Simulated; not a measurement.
# Formation energy and levels of the hydrogen on a lattice site H_Br in Li6MgBr8 (Fm-3m)

Wanted: the transition levels of a hydrogen on a lattice site in Li6MgBr8 (Fm-3m), from a cell of 60 host atoms with 1 Br taken out and 1 H put in.

Main program and level: unnamed code; place-levels on PBEsol runs: charge-transition levels and formation energies with image-charge correction and potential alignment at the atomic sites.

**1. Set-up**

The cell holds 60 atoms: 24 Li, 4 Mg, 31 Br and 1 H. Cell: a = 10.847 Å, b = 10.847 Å, c = 10.847 Å, α = 90.0°, β = 90.0°, γ = 90.0°. It derives from Li6MgBr8 (space group Fm-3m). Nearest the centre at fractional (0.500, 0.500, 0.755): H52 at 0.00 Å, Mg28 at 2.66 Å, Li12 at 2.71 Å, Li16 at 2.71 Å, Li7 at 2.71 Å, Li2 at 2.71 Å, Br40 at 3.76 Å, Br48 at 3.76 Å.

Screening for the image-charge correction: ε∞ = 3.52, ε0 = 11.03, from a response run on this crystal (DFPT, PBEsol) at that run's own cell.

The cell's shortest repeat is 10.8 Å.

**2. The runs of each charge state**

Levels follow from differences of total energies between charge states, each relaxed by itself.

Each atom starts 0.05 Å or so off its site in a random direction: a symmetric start keeps its symmetry, and would miss off-centre moves and Jahn–Teller distortions. Forces are taken at one point at (¼, ¼, ¼). The cell holds 1 electron more than the neutral one, with a uniform background that keeps it neutral on the whole. The electron count is odd, so at least one spin is unpaired; this run locks the moment at 1 μB.

The sampling was tested on the host first: at the k-points planned (1x1x1 shifted 0.25 0.25 0.25) its energy lies 0.000 eV an atom from the dense-mesh value, under the bound of 0.02 eV set for this test; that bounds the host's error, not the defect's.

One of the inputs; charge, spin and start change from state to state.

The input, qm1_M1.relax/input.yaml:

```yaml
crystal:
  lattice:
    - [10.84714592, 0.0, 0.0]
    - [0.0, 10.84714592, 0.0]
    - [0.0, 0.0, 10.84714592]
  atoms:
    - { symbol: Li, position: [0.25, 0.0, 0.25] }
    - { symbol: Li, position: [0.25, 0.5, 0.75] }
[... 4 atom lines left out ...]
    - { symbol: Li, position: [0.5, 0.25, 0.75] }
[... 4 atom lines left out ...]
    - { symbol: Li, position: [0.5, 0.75, 0.75] }
[... 3 atom lines left out ...]
    - { symbol: Li, position: [0.75, 0.5, 0.75] }
[... 3 atom lines left out ...]
    - { symbol: Li, position: [0.75, 0.75, 0.0] }
[... 1 atom line left out ...]
    - { symbol: Li, position: [0.25, 0.75, 0.0] }
[... 5 atom lines left out ...]
    - { symbol: Mg, position: [0.5, 0.5, 0.0] }
[... 1 atom line left out ...]
    - { symbol: Br, position: [0.25, 0.75, 0.75] }
    - { symbol: Br, position: [0.75, 0.25, 0.75] }
[... 1 atom line left out ...]
    - { symbol: Br, position: [0.25, 0.25, 0.75] }
[... 2 atom lines left out ...]
    - { symbol: Br, position: [0.75, 0.75, 0.75] }
[... 2 atom lines left out ...]
    - { symbol: Br, position: [0.5, 0.24494824, 0.5] }
    - { symbol: Br, position: [0.5, 0.74494824, 0.0] }
[... 1 atom line left out ...]
    - { symbol: Br, position: [0.25505176, 0.5, 0.0] }
[... 1 atom line left out ...]
    - { symbol: Br, position: [0.75505176, 0.5, 0.5] }
[... 1 atom line left out ...]
    - { symbol: Br, position: [0.24494824, 0.5, 0.5] }
[... 1 atom line left out ...]
    - { symbol: Br, position: [0.74494824, 0.5, 0.0] }
[... 3 atom lines left out ...]
    - { symbol: Br, position: [0.5, 0.5, 0.75505176] }
[... 6 atom lines left out ...]
    - { symbol: Br, position: [0.5, 0.25505176, 0.0] }
    - { symbol: Br, position: [0.5, 0.75505176, 0.5] }
  supercell: [1, 1, 1]
  defects: [{ substitution: { at: 51, symbol: H } }]
total_charge: -1
basis:
  ecutwfc: 420
  xc_grid: 2
hamiltonian:
  xc: pbesol
kpoints:
  mp_grid: { grid: [1, 1, 1], shift: [0.25, 0.25, 0.25] }
magnetization:
  spin_polarized: true
  initial_magnetization: 1
  spin_locking: { lock_magnetization: hard }
scf:
  occupations: { method: fixed }
  max_iter: 80
output:
  forces: true
  charged_corrections: { epsilon: 3.52, static_epsilon: 11.03 }
relax:
  f_tol: 0.02
  max_steps: 80
  random_displacement: { amplitude: 0.05, seed: 4166 }
checkpoint:
  write: "../qm1_M1.relax.run"
  compress: false
  write_wavefunctions: true
  write_every: 100000
```

Command:

```
$ dft run input.yaml --threads 4 --pin off --max-ram 7536MiB --backend cpu --events-out ev --progress --plain --runs-dir out
```

Defect states can disperse in a cell of this size, so the energy is taken again at a 2×2×2 shifted mesh, on the relaxed structure.

The run of this state that the levels use, under PBEsol:

The input, qm1_M1.point/input.yaml:

```yaml
crystal:
  checkpoint: "../qm1_M1.relax.run"
  host: checkpoint
total_charge: -1
basis:
  ecutwfc: 420
  xc_grid: 2
hamiltonian:
  xc: pbesol
kpoints:
  mp_grid: { grid: [2, 2, 2], shift: [0.5, 0.5, 0.5] }
magnetization:
  spin_polarized: true
  initial_magnetization: 1
  spin_locking: { lock_magnetization: hard }
scf:
  occupations: { method: fermi_dirac, width: 0.01 }
  max_iter: 80
output:
  forces: true
  eigenvalues: true
  charged_corrections:
    epsilon: 3.52
    static_epsilon: 11.03
    defect_position: [0.5, 0.5, 0.755052]
  eigenstates: { localisation: true }
  populations: true
  efg: {}
  band_densities: [{ bands: [v1, v1] }, { bands: [c1, c1] }]
  write_density: true
  write_potential: true
  volumetric_format: npy
checkpoint:
  read: "../qm1_M1.relax.run"
  write: "../qm1_M1.point.run"
  compress: false
  write_wavefunctions: false
  write_every: 100000
```

Relaxations under PBEsol at one point at (¼, ¼, ¼); times on 4 threads of Arm Neoverse V1, shared host:

| charge | moment (μB) | occupations | outcome | steps | largest displacement against the far atoms (Å) | time |
| --- | --- | --- | --- | --- | --- | --- |
| −1 | 1 | fixed | converged | 12 | 1.08 | 4.7 min |
| 0 | 0 | fixed | converged | 13 | 0.70 | 2.2 min |
| +1 | 1 | fixed | converged | 18 | 1.49 | 7.9 min |

Single points under PBEsol at a 2×2×2 shifted mesh; times on 4 threads of Arm Neoverse V1, shared host:

```csv
charge,moment (μB),occupations,outcome,time
−1,1,fermi-dirac,converged,4.2 min
0,0,fermi-dirac,converged,99 s
+1,1,fermi-dirac,converged,3.1 min
```

Distances (Å) from H52 to the nearest atoms after relaxation with PBEsol:

```
charge  moment (μB)       1.       2.       3.       4.       5.       6.
    −1            1  Li 1.82  Li 1.82  Mg 1.83  Br 3.06  Br 3.06  Br 3.17
     0            0  Mg 1.93  Li 2.04  Li 2.04  Br 3.24  Br 3.24  Li 3.32
    +1            1  Mg 2.09  Br 2.23  Li 2.24  Br 3.16  Br 3.19  Li 3.25
```

**3. Levels against the band edges, PBEsol**

A charged cell interacts with its images and the background, and its potential has another zero than the host's. place-levels removes the first by a point-charge model, screened by the static dielectric constant since the ions have relaxed around the charge, and the second by comparing potentials at atoms far from the defect.

The host is a run of the defect-free crystal in the same cutoffs, grids and k-points, so that basis and sampling errors cancel in part in the differences. Its band edges come from a run of the primitive cell that searches the zone for them. Chemical potentials are energies per atom of Br (solid Br2 (Cmce)) and H (H2 molecule), run with the same functional and cutoff.

The input, levels.point.yaml:

```yaml
host:
  run: host.point.run
  levels_from: { run: edges.point.run }
states: [qm1_M1.point.run, q0.point.run, qp1_M1.point.run]
geometry_from:
  qm1_M1.point.run: qm1_M1.relax.run
  q0.point.run: q0.relax.run
  qp1_M1.point.run: qp1_M1.relax.run
  host.point.run: host.relax.run
chemical_potentials:
  Br:
    energy: -2736.47272
    dataset: "<sha256 of the dataset>"
  H:
    energy: -15.609288
    dataset: "<sha256 of the dataset>"
epsilon: 3.52
static_epsilon: 11.03
vertical:
  - { from: qm1_M1.point.run, to: qm1_M1.point_neutral.run }
  - { from: qp1_M1.point.run, to: qp1_M1.point_neutral.run }
```

Command:

```
$ dft place-levels levels.point.yaml -- --threads 4 --pin off --max-ram 7536MiB
```

Numbers of over 12 decimals in the logs are rounded to 6 here.

What it wrote:

```text
[... repeated set-up lines and file paths are left out, and long positions are rounded to six places ...]
(+1/0) 0.457 eV above the valence edge, 4.220 eV under the conduction edge
(0/-1) 5.010 eV above the valence edge (+5.289 eV without the band-filling correction), in the conduction band
formation energy of charge +1: +2.186 eV with the Fermi level at the valence edge
formation energy of charge 0: +2.643 eV with the Fermi level at the valence edge
formation energy of charge -1: +7.654 eV with the Fermi level at the valence edge
vertical -1 to 0: no energy, since no alignment is typed
  the change from vertical[0].from (qm1_M1.point.run) to vertical[0].to (qm1_M1.point_neutral.run): by its potential at epsilon 3.52 it stands at 0.444 0.445 0.718, with an rms radius of about 2.7 Å (1.5 1.5 1.5 Å across the planes of the cell's vectors); [...]
vertical +1 to 0: no energy, since no alignment is typed
  the change from vertical[1].from (qp1_M1.point.run) to vertical[1].to (qp1_M1.point_neutral.run): by its potential at epsilon 3.52 it stands at 0.608 0.498 0.897, with an rms radius of about 1.2 Å (0.9 0.4 0.7 Å across the planes of the cell's vectors); [...]
  edges by pbesol of host.levels_from (edges.point.run), its mesh sampled to repeats of 38.35 Å (the valence edge +0.047 eV and the conduction edge -0.594 eV from those of the host's own run), gap 4.678 eV; the host is sampled to repeats of 30.68 Å
  the defect's cells are sampled to repeats of 30.68 Å, like sampling
  charge +1: -97459.5532 eV with its correction of -0.032 eV, at epsilon 11.03, aligned at sites: -0.2025 eV, mean over 33 atomic sites at or beyond 5.42 Å from the defect at [0.5000, 0.5000, 0.7551], with +0.000000 for the charge's moments and without [...]
  charge 0: +0.000 eV for its dipole among its images, +0.006 omitted
  charge -1: -97449.0332 eV with its correction of +0.337 eV, at epsilon 11.03, aligned at sites: -0.1664 eV, mean over 33 atomic sites at or beyond 5.42 Å from the defect at [0.5000, 0.5000, 0.7551], with +0.000000 for the charge's moments and without [...]
  of states[2] (qp1_M1.point.run): stability_check_not_made
  of states[0] (qm1_M1.point.run): a band-filling correction moves a carrier to the host's band edge, which changes its energy by -0.279 eV; its displacements don't fall off away from the defect: farther atoms stand 0.04 Å off the host's places. [...]
  of vertical[0].from (qm1_M1.point.run): its displacements don't fall off away from the defect: farther atoms stand 0.04 Å off the host's places. [...]
  of vertical[0].to (qm1_M1.point_neutral.run): its displacements don't fall off away from the defect: farther atoms stand 0.04 Å off the host's places. [...]
  of vertical[1].from (qp1_M1.point.run): stability_check_not_made
```

Wall time 0.4 s (4 threads of Arm Neoverse V1, shared host).

Under PBEsol the gap is 4.68 eV, (+1/0) 0.46, (0/−1) 5.01 (outside the gap) (with band filling) eV.

Levels between the charges placed, in eV above the valence top:

```
        gap (eV)  (+1/0)  (0/−1)
PBEsol      4.68    0.46    5.01
```

Corrections by state:

| charge | moment (μB) | image terms and alignment (eV) | band filling (eV) | ε used | over the lowest of its charge, as the program ranks them, band filling apart (eV) |
| --- | --- | --- | --- | --- | --- |
| +1 | 1.0 | -0.032 | - | 11.03 | 0.000 |
| 0 | 0.0 | 0.000 | - | - | 0.000 |
| −1 | 1.0 | 0.337 | -0.279 | 11.03 | 0.000 |

The charged structures listed were also run neutral, and place-levels reads from each pair, by the potential or the spins, how wide the charge is by which they differ; that can be the carrier of either run.

```
charge  rms radius (Å)  spread where it is widest against the cell (Å)  wide from (Å)  reading
    +1             1.2                                            0.90           1.88   narrow
    −1             2.7                                            1.54           1.88   narrow
```

The neutral runs of these pairs need not share the spin of the lowest neutral state, and very wide values only mean spread over the cell.

From the program's caveats on the states, each cut to its opening words:

- charge +1 (1 μB): flagged: stability check not made
- charge −1 (1 μB): a band-filling correction moves a carrier to the host's band edge, which changes its energy by -0.279 eV
- charge −1 (1 μB): its displacements don't fall off away from the defect: farther atoms stand 0.04 Å off the host's places

Chemical potentials of the elements' reference phases, run alike. Formation energies (elemental references), with the Fermi level at the valence top and at the conduction bottom (gap 4.68 eV):

```csv
charge,at valence top (eV),at conduction bottom (eV),correction included (eV)
+1,2.19,6.86,-0.03
0,2.64,2.64,0.00
−1,7.65,2.98,0.06
```

| Fermi level (eV) | lowest formation energy (eV) |
| --- | --- |
| 0.00 | 2.19 |
| 0.42 | 2.61 |
| 0.85 | 2.64 |
| 1.27 | 2.64 |
| 1.70 | 2.64 |
| 2.12 | 2.64 |
| 2.55 | 2.64 |
| 2.98 | 2.64 |
| 3.40 | 2.64 |
| 3.83 | 2.64 |
| 4.25 | 2.64 |
| 4.68 | 2.64 |

**4. Effect of the sampling**

The relaxations' own energies give the levels at their sampling, for comparison.

The input, levels.relax_mesh.yaml:

```yaml
host:
  run: host.relax.run
  levels_from: { run: edges.relax.run }
states: [qm1_M1.relax.run, q0.relax.run, qp1_M1.relax.run]
chemical_potentials:
  Br:
    energy: -2736.47272
    dataset: "<sha256 of the dataset>"
  H:
    energy: -15.609288
    dataset: "<sha256 of the dataset>"
```

Command:

```
$ dft place-levels levels.relax_mesh.yaml -- --threads 4 --pin off --max-ram 7536MiB
```

What it wrote:

```text
(+1/0) 0.456 eV above the valence edge, 4.221 eV under the conduction edge
[...]
formation energy of charge +1: +2.187 eV with the Fermi level at the valence edge
formation energy of charge 0: +2.643 eV with the Fermi level at the valence edge
formation energy of charge -1: +7.672 eV with the Fermi level at the valence edge
  edges by pbesol of host.levels_from (edges.relax.run), its mesh sampled to repeats of 38.35 Å (the valence edge +0.047 eV and the conduction edge -0.595 eV from those of the host's own run), gap 4.678 eV; the host is sampled to repeats of 15.34 Å
[... the lines on each state left out ...]
```

Elapsed: 0.19 s, on 4 threads.

Levels between neighbouring charges, in eV above the valence top:

```csv
,gap (eV),(+1/0),(0/−1)
"one point at (¼, ¼, ¼)",4.68,0.46,5.03
a 2×2×2 shifted mesh,4.68,0.46,5.01
```

Going from one point at (¼, ¼, ¼) to a 2×2×2 shifted mesh moves the levels that carry no band-filling term by up to 0.00 eV and formation energies against the elements by up to 0.02 eV; band-filling terms, which differ between samplings, are in these energies.

**5. Levels against the band edges, r2SCAN**

r2SCAN on the same structure is run to see how far the result rests on the functional, though not on the errors that semilocal functionals share; the sampling changes too, to one point at (¼, ¼, ¼), so differences hold both changes.

The input, qm1_M1.r2scan/input.yaml:

```yaml
crystal:
  checkpoint: "../qm1_M1.relax.run"
  host: checkpoint
total_charge: -1
basis:
  ecutwfc: 500
  xc_grid: 2
hamiltonian:
  xc: r2scan
kpoints:
  mp_grid: { grid: [1, 1, 1], shift: [0.25, 0.25, 0.25] }
magnetization:
  spin_polarized: true
  initial_magnetization: 1
  spin_locking: { lock_magnetization: hard }
scf:
  occupations: { method: fermi_dirac, width: 0.01 }
  max_iter: 80
output:
  forces: true
  eigenvalues: true
  charged_corrections:
    epsilon: 3.52
    static_epsilon: 11.03
    defect_position: [0.5, 0.5, 0.755052]
checkpoint:
  write: "../qm1_M1.r2scan.run"
  compress: false
  write_wavefunctions: false
  write_every: 100000
```

Elapsed: 1.7 min, on 4 threads; peak memory 4.1 GiB.

The input, levels.r2scan.yaml:

```yaml
host:
  run: host.r2scan.run
  levels_from: { run: edges.r2scan.run }
states: [qm1_M1.r2scan.run, q0.r2scan.run, qp1_M1.r2scan.run]
geometry_from:
  qm1_M1.r2scan.run: qm1_M1.relax.run
  q0.r2scan.run: q0.relax.run
  qp1_M1.r2scan.run: qp1_M1.relax.run
  host.r2scan.run: host.relax.run
chemical_potentials:
  Br:
    energy: -2792.85859
    dataset: "<sha256 of the dataset>"
  H:
    energy: -15.945667
    dataset: "<sha256 of the dataset>"
```

Command:

```
$ dft place-levels levels.r2scan.yaml -- --threads 4 --pin off --max-ram 7536MiB
```

What it wrote:

```text
(+1/0) 0.625 eV above the valence edge, 5.023 eV under the conduction edge
(0/-1) 5.838 eV above the valence edge, in the conduction band
formation energy of charge +1: +2.236 eV with the Fermi level at the valence edge
formation energy of charge 0: +2.862 eV with the Fermi level at the valence edge
formation energy of charge -1: +8.700 eV with the Fermi level at the valence edge
  edges by r2scan of host.levels_from (edges.r2scan.run), its mesh sampled to repeats of 38.35 Å (the valence edge +0.048 eV and the conduction edge -0.559 eV from those of the host's own run), gap 5.648 eV; the host is sampled to repeats of 15.34 Å
[... the lines on each state left out ...]
```

It took 0.24 s on 4 threads.

Under r2SCAN the gap is 5.65 eV, (+1/0) 0.63, (0/−1) 5.84 (outside the gap) eV.

**6. What a wrong or other choice does**

In this try the input is made faulty on purpose, to show what that does.

A choice is tested by changing it alone.

levels.try0.yaml is levels.point.yaml with these lines changed:

```diff
-static_epsilon: 11.03
+static_epsilon: 3.52
```

Command:

```
$ dft place-levels levels.try0.yaml -- --threads 4 --pin off --max-ram 7536MiB
```

What it wrote:

```text
(+1/0) 0.218 eV above the valence edge, 4.460 eV under the conduction edge
[...]
formation energy of charge +1: +2.425 eV with the Fermi level at the valence edge
formation energy of charge 0: +2.643 eV with the Fermi level at the valence edge
formation energy of charge -1: +7.654 eV with the Fermi level at the valence edge
vertical -1 to 0: no energy, since no alignment is typed
vertical +1 to 0: no energy, since no alignment is typed
[...]
[... the lines on each state left out ...]
```

Wall time 0.46 s (4 threads of Arm Neoverse V1, shared host).

The change: the electronic dielectric constant for relaxed ions.

Levels in eV above the valence top; the changed ones are not the defect's:

|  | gap (eV) | (+1/0) | (0/−1) |
| --- | --- | --- | --- |
| changed | 4.68 | 0.22 | 5.01 |
| as set up | 4.68 | 0.46 | 5.01 |

The largest shift is 0.24 eV, band-filling terms included.

**7. A changed set-up**

The levels are placed again with one choice changed, to see how much they rest on it.

levels.try1.yaml is levels.point.yaml with these lines changed:

```diff
-epsilon: 3.52
-static_epsilon: 11.03
+epsilon: 500.0
+static_epsilon: 500.0
```

Command:

```
$ dft place-levels levels.try1.yaml -- --threads 4 --pin off --max-ram 7536MiB
```

What it wrote:

```text
(+1/0) 0.567 eV above the valence edge, 4.111 eV under the conduction edge
[...]
formation energy of charge +1: +2.076 eV with the Fermi level at the valence edge
formation energy of charge 0: +2.643 eV with the Fermi level at the valence edge
formation energy of charge -1: +7.654 eV with the Fermi level at the valence edge
vertical -1 to 0: no energy, since no alignment is typed
vertical +1 to 0: no energy, since no alignment is typed
[...]
[... the lines on each state left out ...]
```

The job ended after 0.4 s (4 threads of Arm Neoverse V1, shared host).

The change: a very large dielectric constant, which removes the point-charge term and changes the alignment.

Levels in eV above the valence top; the changed ones are not the defect's:

|  | gap (eV) | (+1/0) | (0/−1) |
| --- | --- | --- | --- |
| changed | 4.68 | 0.57 | 5.01 |
| as set up | 4.68 | 0.46 | 5.01 |

The largest shift is 0.11 eV, band-filling terms included.

**8. Cost and result**

Levels between neighbouring charges, in eV above each run's own valence top:

```csv
,gap (eV),(+1/0),(0/−1),CPU time a state at this stage (restarts are quicker than cold starts)
"PBEsol, 2×2×2 shifted mesh",4.68,0.46,5.01,11 min
"r2SCAN on PBEsol structures, (¼, ¼, ¼)",5.65,0.63,5.84,5.1 min
```

**9. Outcome**

```yaml
gap_of_the_host: 4.68 eV (PBEsol)
level_plus_1_over_0: 0.46 eV above the valence top
level_0_minus_1: 5.01 eV above the valence top, past the conduction bottom (5.29 eV above the valence top without the band-filling term)
lowest_of_the_charges_placed_just_above_the_valence_top_0p02_ev: +1
lowest_of_the_charges_placed_just_below_the_conduction_bottom_0p02_ev: 0
lowest_formation_energy_at_mid_gap_of_the_charges_run_elemental_references: 2.64 eV
```

**Reading.** Of the charges placed (−1, 0 and +1), the lowest changes at 0.46 eV (+1/0) above the valence top, in a gap of 4.68 eV. Charges above +1 were not placed, so these runs say nothing of levels that involve them. States placed: +1 at 1 μB; 0 at 0 μB; −1 at 1 μB. Other spin states or structures, where not listed, weren't placed. The program finds carriers beyond a band edge of the host and adds a band-filling term at charge −1 (-0.28 eV); steps to such a charge show no bound level, and a defect level inside a band would be read the same way. At charge −1 and +1 the atom put in ends up to 1.5 Å from its starting place, so the name tells the start alone and the levels can join different sites. H is taken at its element; compounds, which aren't counted here, bound the chemical potentials and would shift these formation energies. Going from one point at (¼, ¼, ¼) to a 2×2×2 shifted mesh moves the levels that carry no band-filling term by up to 0.00 eV and formation energies against the elements by up to 0.02 eV; band-filling terms, which differ between samplings, are in these energies. Limits: PBEsol makes the gap too small and tends to spread out bound carriers.

[Logs are printed without paths, hosts, clocks, repeated set-up lines and the standing remarks that a program may print on its own settings, such as how far it seeks lower states.]

[Hosts, paths, dates, database ids (printed as entryN), source tags and the programs' standing remarks are cut or masked in the printed files.]

[Where a table of states has a column of steps, it counts the stored structures, which are thinned; the runs took as many ionic steps or more.]

[A defect's name tells the site on which it was built; relaxed atoms can leave that site.]

[For some hosts the program warned that the k-mesh of the response run may be too coarse for force constants and the static dielectric constant; such warnings are not shown here.]
